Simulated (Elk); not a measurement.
# NaTiO2: a ladder in the basis cutoff

One start of NaTiO2 is run at each rung of the basis cutoff.

Method: PBE with U = 3.90 eV, J = 0.90 eV on Ti d (around mean field); all-electron APW+lo, Dirac cores, scalar-relativistic bands, in Elk 11.2.3 (patched build).

**1. The starting structure**

Symmetry: R-3m, No. 166, trigonal system. Conventional cell: a = 3.013 Å, b = 3.013 Å, c = 16.197 Å, α = 90.00°, β = 90.00°, γ = 120.00°. Na has 6 O at 2.35 Å nearest. Nearest to Ti lie 6 O at 2.07 Å. Nearest to O lie 3 Ti at 2.07 Å and 3 Na at 2.35 Å. Farther neighbours and most contacts between anions are not listed.

The cell comes from a database of computed structures and need not be the stable phase.

**2. Rung 1 (rgkmax 4.5), start ferro +**

The ladder starts at a small basis and climbs, to see from where on the results stand still.

The last three numbers of an atom's line are a seed field in its sphere. It points against the wanted moment and shrinks by the factor reducebf each loop.

The input, elk.in:

```
tasks
  0

xctype
  20

rgkmax
  4.5

nempty
  12

swidth
  0.002

reducebf
  0.6

epsengy
  1e-05

maxscl
  100

lmaxi
  3

lmaxapw
  10

lmaxo
  8

gmaxvr
  10.0

spinpol
  .true.

sppath
  './'

avec
  2.84704522220 1.64374232540 10.20271731012
  -2.84704522220 1.64374232540 10.20271731012
  0.00000000000 -3.28748465100 10.20271731012

atoms
  3
  'Na.in'
  1
  0.0000000000 0.0000000000 0.0000000000   0.000000 0.000000 0.000000
  'Ti.in'
  1
  0.5000000000 0.5000000000 0.5000000000   0.000000 0.000000 -0.075000
  'O.in'
  2
  0.7638036100 0.7638036100 0.7638036100   0.000000 0.000000 0.000000
  0.2361963900 0.2361963900 0.2361963900   0.000000 0.000000 0.000000

ngridk
  8 8 8

dft+u
  2 1
  2 2 0.143322 0.033074
```

Launch:

```
$ OMP_NUM_THREADS=4 elk
```

Numbers of over 12 decimals in the logs are rounded to 6 here.

What it wrote:

```text
┌─────────────────────────┐
│ Elk code version 11.2.3 │
└─────────────────────────┘

All units are atomic (Hartree, Bohr, etc.)

┌─────────────────────────────────────────────────┐
│ Ground-state run starting from atomic densities │
└─────────────────────────────────────────────────┘

Lattice vectors :
   2.847045222       1.643742325       10.20271731
  -2.847045222       1.643742325       10.20271731
   0.000000000      -3.287484651       10.20271731

Species : 1 (Na)
 parameters loaded from : Na.in
 name : sodium
 nuclear charge    :   -11.00000000
 electronic charge :    11.00000000
 atomic mass :    41907.78703
 muffin-tin radius :    2.200000000
 number of radial points in muffin-tin :    793
 inner part over the whole radius :   0.9883648912E-02
 number on inner part of muffin-tin    :    551
 approximate nuclear radius :   0.5574345702E-04
 number of mesh points to nuclear radius :    238
 atomic positions (lattice), magnetic fields (Cartesian) :
  1 :   0.00000000  0.00000000  0.00000000    0.00000000  0.00000000  0.00000000

Species : 2 (Ti)
 parameters loaded from : Ti.in
 name : titanium
 nuclear charge    :   -22.00000000
 electronic charge :    22.00000000
 atomic mass :    87256.20317
 muffin-tin radius :    2.209262060
 number of radial points in muffin-tin :    993
 inner part over the whole radius :   0.9919756650E-02
 number on inner part of muffin-tin    :    697
 approximate nuclear radius :   0.6805665174E-04
 number of mesh points to nuclear radius :    326
 atomic positions (lattice), magnetic fields (Cartesian) :
  1 :   0.50000000  0.50000000  0.50000000    0.00000000  0.00000000 -0.07500000

Species : 3 (O)
 parameters loaded from : O.in
 name : oxygen
 nuclear charge    :   -8.000000000
 electronic charge :    8.000000000
 atomic mass :    29165.12205
 muffin-tin radius :    1.656946545
 number of radial points in muffin-tin :    593
 inner part over the whole radius :   0.9969430792E-02
 number on inner part of muffin-tin    :    407
 approximate nuclear radius :   0.5115538663E-04
 number of mesh points to nuclear radius :    174
 atomic positions (lattice), magnetic fields (Cartesian) :
  1 :  -0.23619639 -0.23619639 -0.23619639    0.00000000  0.00000000  0.00000000
  2 :   0.23619639  0.23619639  0.23619639    0.00000000  0.00000000  0.00000000

Total number of atoms per unit cell :    4
Total muffin-tin volume :    127.8806330
 ratio of muffin-tin to unit cell volume :   0.4463849766

Spin treatment :
 spin-polarised
 global magnetic field (Cartesian) :    0.000000000       0.000000000       0.000000000
 collinear magnetisation in z-direction

Number of Bravais lattice symmetries :   12
Number of crystal symmetries         :   12
Crystal has inversion symmetry
Real symmetric eigensolver will be used

k-point grid :      8     8     8
k-point offset :    0.000000000       0.000000000       0.000000000
k-point set is reduced with full crystal symmetry group
Total number of k-points :       65

Muffin-tin radius times maximum |G+k| :    4.500000000
 using average radius
Maximum |G+k| for APW functions       :    2.330653683
Maximum (1/2)|G+k|²                   :    2.715973296
Maximum |G| for potential and density :    10.00000000
Constant for pseudocharge density :    6
 order of it for each species :   13  13  13
 order of it for pair densities of each species (exact exchange by exxq0 0: 15) :    4   4   3
Radial integration step length :    1

G-vector grid sizes :     35    35    35
Number of G-vectors :     4821

Maximum angular momentum used for
 APW functions            :   10
 outer part of muffin-tin :    8
 inner part of muffin-tin :    3

Number of empty states         :     48
Total number of valence states :    130
Total number of core states    :     16

Third-order local-orbitals added for an l without core states : T
Total number of local-orbitals :     45

Exchange-correlation functional :     20     0     0
 Perdew-Burke-Ernzerhof, Phys. Rev. Lett. 77, 3865 (1996)
 gradient requirement :    1
 generalised gradient approximation (GGA)

DFT+U calculation
 around mean field (AMF)
 see Phys. Rev. B 49, 14211 (1994)
 species : 2 (Ti), l = 2, U =   0.14332200, J =   0.03307400

Smearing type :    3
 Fermi-Dirac
Smearing width :   0.2000000000E-02
Effective electronic temperature (K) :    631.5500496

Mixing type :    3
 Broyden mixing, J. Phys. A: Math. Gen. 17, L317 (1984)

Kohn-Sham potential initialised from atomic data

┌──────────────────────────────┐
│ Self-consistent loop started │
└──────────────────────────────┘

┌─────────────────┐
│ Loop number : 1 │
└─────────────────┘

Energies :
 Fermi                       :     0.213435
 sum of occupied eigenvalues :     -661.12175352861
 electron kinetic            :      1175.6542141439
 core electron kinetic       :      1022.8620524126
 Coulomb                     :     -2268.5489176763
 Coulomb potential           :     -1740.2370451849
 nuclear-nuclear             :     -217.01205360470
 electron-nuclear            :     -2371.8368975698
 Hartree                     :      320.30003349810
 Madelung                    :     -1398.4303950839
 xc potential                :     -96.511513884254
 xc effective B-field        :    -0.14693498441837E-01
 external B-field            :      0.000000
 exchange                    :     -72.017907826481
 correlation                 :     -1.902614
 DFT+U                       :     0.20897338284324E-02
 electron entropic           :    -0.56405294601690E-03
 total energy                :     -1166.8136996623
 (external B-field energy excluded from total)

Density of states at Fermi energy :    43.31478223
 (states/Hartree/unit cell)

Estimated indirect band gap :   0.9863628661E-03
 from k-point 40 to k-point 52
Estimated direct band gap   :   0.8333377774E-02
 at k-point 64

Charges :
 core                        :    16.00000000
 valence                     :    33.00000000
 interstitial                :    4.233852112
 muffin-tins (core leakage)
  species : 1 (Na)
   atom 1                    :    10.07799604     ( -0.9715865801E-07)
  species : 2 (Ti)
   atom 1                    :    19.52582662     ( -0.2109733472E-06)
  species : 3 (O)
   atom 1                    :    7.581162614     ( -0.2206669798E-06)
   atom 2                    :    7.581162614     ( -0.2206669798E-06)
 total in muffin-tins        :    44.76614789
 total calculated charge     :    48.99978606
 total charge                :    49.00000000
 error                       :   0.2139422388E-03

Moments :
 interstitial                :   0.2146606622
 muffin-tins
  species : 1 (Na)
   atom 1                    :   0.1946245258E-02
  species : 2 (Ti)
   atom 1                    :   0.6653619814
  species : 3 (O)
   atom 1                    :   0.8308038186E-02
   atom 2                    :   0.8308038186E-02
 total in muffin-tins        :   0.6839243030
 total moment                :   0.8985849652

[... earlier loops left out ...]

┌──────────────────┐
│ Loop number : 24 │
└──────────────────┘

Energies :
 Fermi                       :     0.257352
 sum of occupied eigenvalues :     -658.19788436846
 electron kinetic            :      1175.2997938578
 core electron kinetic       :      1022.5766121253
 Coulomb                     :     -2268.2054780445
 Coulomb potential           :     -1738.1397269106
 nuclear-nuclear             :     -217.01205360470
 electron-nuclear            :     -2373.2174101635
 Hartree                     :      322.02398572366
 Madelung                    :     -1399.1356145892
 xc potential                :     -95.338502216490
 xc effective B-field        :    -0.19449106099006E-01
 external B-field            :      0.000000
 exchange                    :     -71.814987217397
 correlation                 :     -1.910179
 DFT+U                       :     0.66021172453850E-02
 electron entropic           :    -0.43665680247353E-03
 total energy                :     -1166.6246849707
 (external B-field energy excluded from total)

Density of states at Fermi energy :    33.52076575
 (states/Hartree/unit cell)

Estimated indirect band gap :   0.9806685309E-03
 from k-point 64 to k-point 44
Estimated direct band gap   :   0.1067476938E-01
 at k-point 15

Charges :
 core                        :    16.00000000
 valence                     :    33.00000000
 interstitial                :    4.494340001
 muffin-tins (core leakage)
  species : 1 (Na)
   atom 1                    :    10.12837881     ( -0.9715865579E-07)
  species : 2 (Ti)
   atom 1                    :    19.97444096     ( -0.2111548820E-06)
  species : 3 (O)
   atom 1                    :    7.201420116     ( -0.2193562385E-06)
   atom 2                    :    7.201420116     ( -0.2193562385E-06)
 total in muffin-tins        :    44.50566000
 total calculated charge     :    48.99978277
 total charge                :    49.00000000
 error                       :   0.2172319883E-03

Moments :
 interstitial                :   0.2129399102
 muffin-tins
  species : 1 (Na)
   atom 1                    :   0.2103094985E-02
  species : 2 (Ti)
   atom 1                    :   0.7252848738
  species : 3 (O)
   atom 1                    :   0.2255621342E-01
   atom 2                    :   0.2255621342E-01
 total in muffin-tins        :   0.7725003956
 total moment                :   0.9854403058

┌──────────────────────────────┐
│ Self-consistent loop stopped │
└──────────────────────────────┘

Wrote STATE.OUT
```

Run time: 6.8 min. Hardware: 4 threads of Arm Neoverse V1, shared host; peak memory 0.32 GiB; 26 min of CPU time.

Spin moment in the muffin-tin sphere by atom:

| atom | spin moment in the muffin-tin sphere (μB) |
| --- | --- |
| Na1 | 0.002 |
| Ti2 | 0.725 |
| O3 | 0.023 |
| O4 | 0.023 |

This step gave:

| Quantity | Value |
| --- | --- |
| magnetization | 0.9854 μB |
| final state | ferromagnetic |

After 24 cycles the largest moment stands at 0.725 μB.

**3. Rung 2 (rgkmax 5.5), start ferro +**

Edit elk.in of step 2 so:

```diff
@@ -7,3 +7,3 @@
 rgkmax
-  4.5
+  5.5
 
@@ -34,3 +34,3 @@
 gmaxvr
-  10.0
+  12.0
```

Launch:

```
$ OMP_NUM_THREADS=4 elk
```

What it wrote:

```text
┌─────────────────────────┐
│ Elk code version 11.2.3 │
└─────────────────────────┘

All units are atomic (Hartree, Bohr, etc.)

┌─────────────────────────────────────────────────┐
│ Ground-state run starting from atomic densities │
└─────────────────────────────────────────────────┘

Lattice vectors :
   2.847045222       1.643742325       10.20271731
  -2.847045222       1.643742325       10.20271731
   0.000000000      -3.287484651       10.20271731

Species : 1 (Na)
 muffin-tin radius :    2.200000000
 atomic positions (lattice), magnetic fields (Cartesian) :
  1 :   0.00000000  0.00000000  0.00000000    0.00000000  0.00000000  0.00000000

Species : 2 (Ti)
 muffin-tin radius :    2.209262060
 atomic positions (lattice), magnetic fields (Cartesian) :
  1 :   0.50000000  0.50000000  0.50000000    0.00000000  0.00000000 -0.07500000

Species : 3 (O)
 muffin-tin radius :    1.656946545
 atomic positions (lattice), magnetic fields (Cartesian) :
  1 :  -0.23619639 -0.23619639 -0.23619639    0.00000000  0.00000000  0.00000000
  2 :   0.23619639  0.23619639  0.23619639    0.00000000  0.00000000  0.00000000

Total number of atoms per unit cell :    4
Total muffin-tin volume :    127.8806330
 ratio of muffin-tin to unit cell volume :   0.4463849766

Spin treatment :
 spin-polarised
 global magnetic field (Cartesian) :    0.000000000       0.000000000       0.000000000
 collinear magnetisation in z-direction

Number of Bravais lattice symmetries :   12
Number of crystal symmetries         :   12
Crystal has inversion symmetry
Real symmetric eigensolver will be used

k-point grid :      8     8     8
k-point offset :    0.000000000       0.000000000       0.000000000
k-point set is reduced with full crystal symmetry group
[...]
nuclear-nuclear             :     -217.01211670577
 electron-nuclear            :     -2373.5828033029
 Hartree                     :      322.43633546011
 Madelung                    :     -1399.6126368826
 xc potential                :     -95.381403763859
 xc effective B-field        :    -0.20320764498666E-01
 external B-field            :      0.000000
 exchange                    :     -71.873911695939
 correlation                 :     -1.908155
 DFT+U                       :     0.70303691934080E-02
 electron entropic           :    -0.19501340146042E-03
 total energy                :     -1166.8857306133
 (external B-field energy excluded from total)

Density of states at Fermi energy :    13.08161352
 (states/Hartree/unit cell)

Estimated indirect band gap :   0.6335872446E-02
 from k-point 12 to k-point 21
Estimated direct band gap   :   0.2473936861E-01
 at k-point 11

Charges :
 core                        :    16.00000000
 valence                     :    33.00000000
 interstitial                :    4.232397756
 muffin-tins (core leakage)
  species : 1 (Na)
   atom 1                    :    10.13588402     ( -0.9715865579E-07)
  species : 2 (Ti)
   atom 1                    :    20.00802006     ( -0.2111591151E-06)
  species : 3 (O)
   atom 1                    :    7.311849084     ( -0.2191071160E-06)
   atom 2                    :    7.311849084     ( -0.2191071160E-06)
 total in muffin-tins        :    44.76760224
 total calculated charge     :    49.00009322
 total charge                :    49.00000000
 error                       :   0.9322116446E-04

Moments :
 interstitial                :   0.1894286726
 muffin-tins
  species : 1 (Na)
   atom 1                    :   0.2244366486E-02
  species : 2 (Ti)
   atom 1                    :   0.7655780948
  species : 3 (O)
   atom 1                    :   0.2030690729E-01
   atom 2                    :   0.2030690729E-01
 total in muffin-tins        :   0.8084362759
 total moment                :   0.9978649484

┌──────────────────────────────┐
│ Self-consistent loop stopped │
└──────────────────────────────┘

Wrote STATE.OUT
```

Elapsed: 7.7 min, on 4 threads; peak memory 0.32 GiB; 30 min of CPU time.

Spin moment in the muffin-tin sphere by atom:

| atom | spin moment in the muffin-tin sphere (μB) |
| --- | --- |
| Na1 | 0.002 |
| Ti2 | 0.766 |
| O3 | 0.020 |
| O4 | 0.020 |

Numbers from this step:

* magnetization: 0.9979 μB
* final state: ferromagnetic

The largest moment moves by +0.04 μB from rung 1, at 1.1 times its CPU time.

[end of part 1 of 2]

[Logs and program files are shortened in this print: banners, set-up blocks, solver, clock and traceback lines can be left out without a mark of their own.]

[Logs are printed without paths, hosts, clocks, repeated set-up lines and the standing remarks that a program may print on its own settings, such as how far it seeks lower states.]

[Hosts, paths, dates, database ids (printed as entryN), source tags and the programs' standing remarks are cut or masked in the printed files.]

[Where a cell is said to come from a database of computed structures, the database is the Materials Project.]
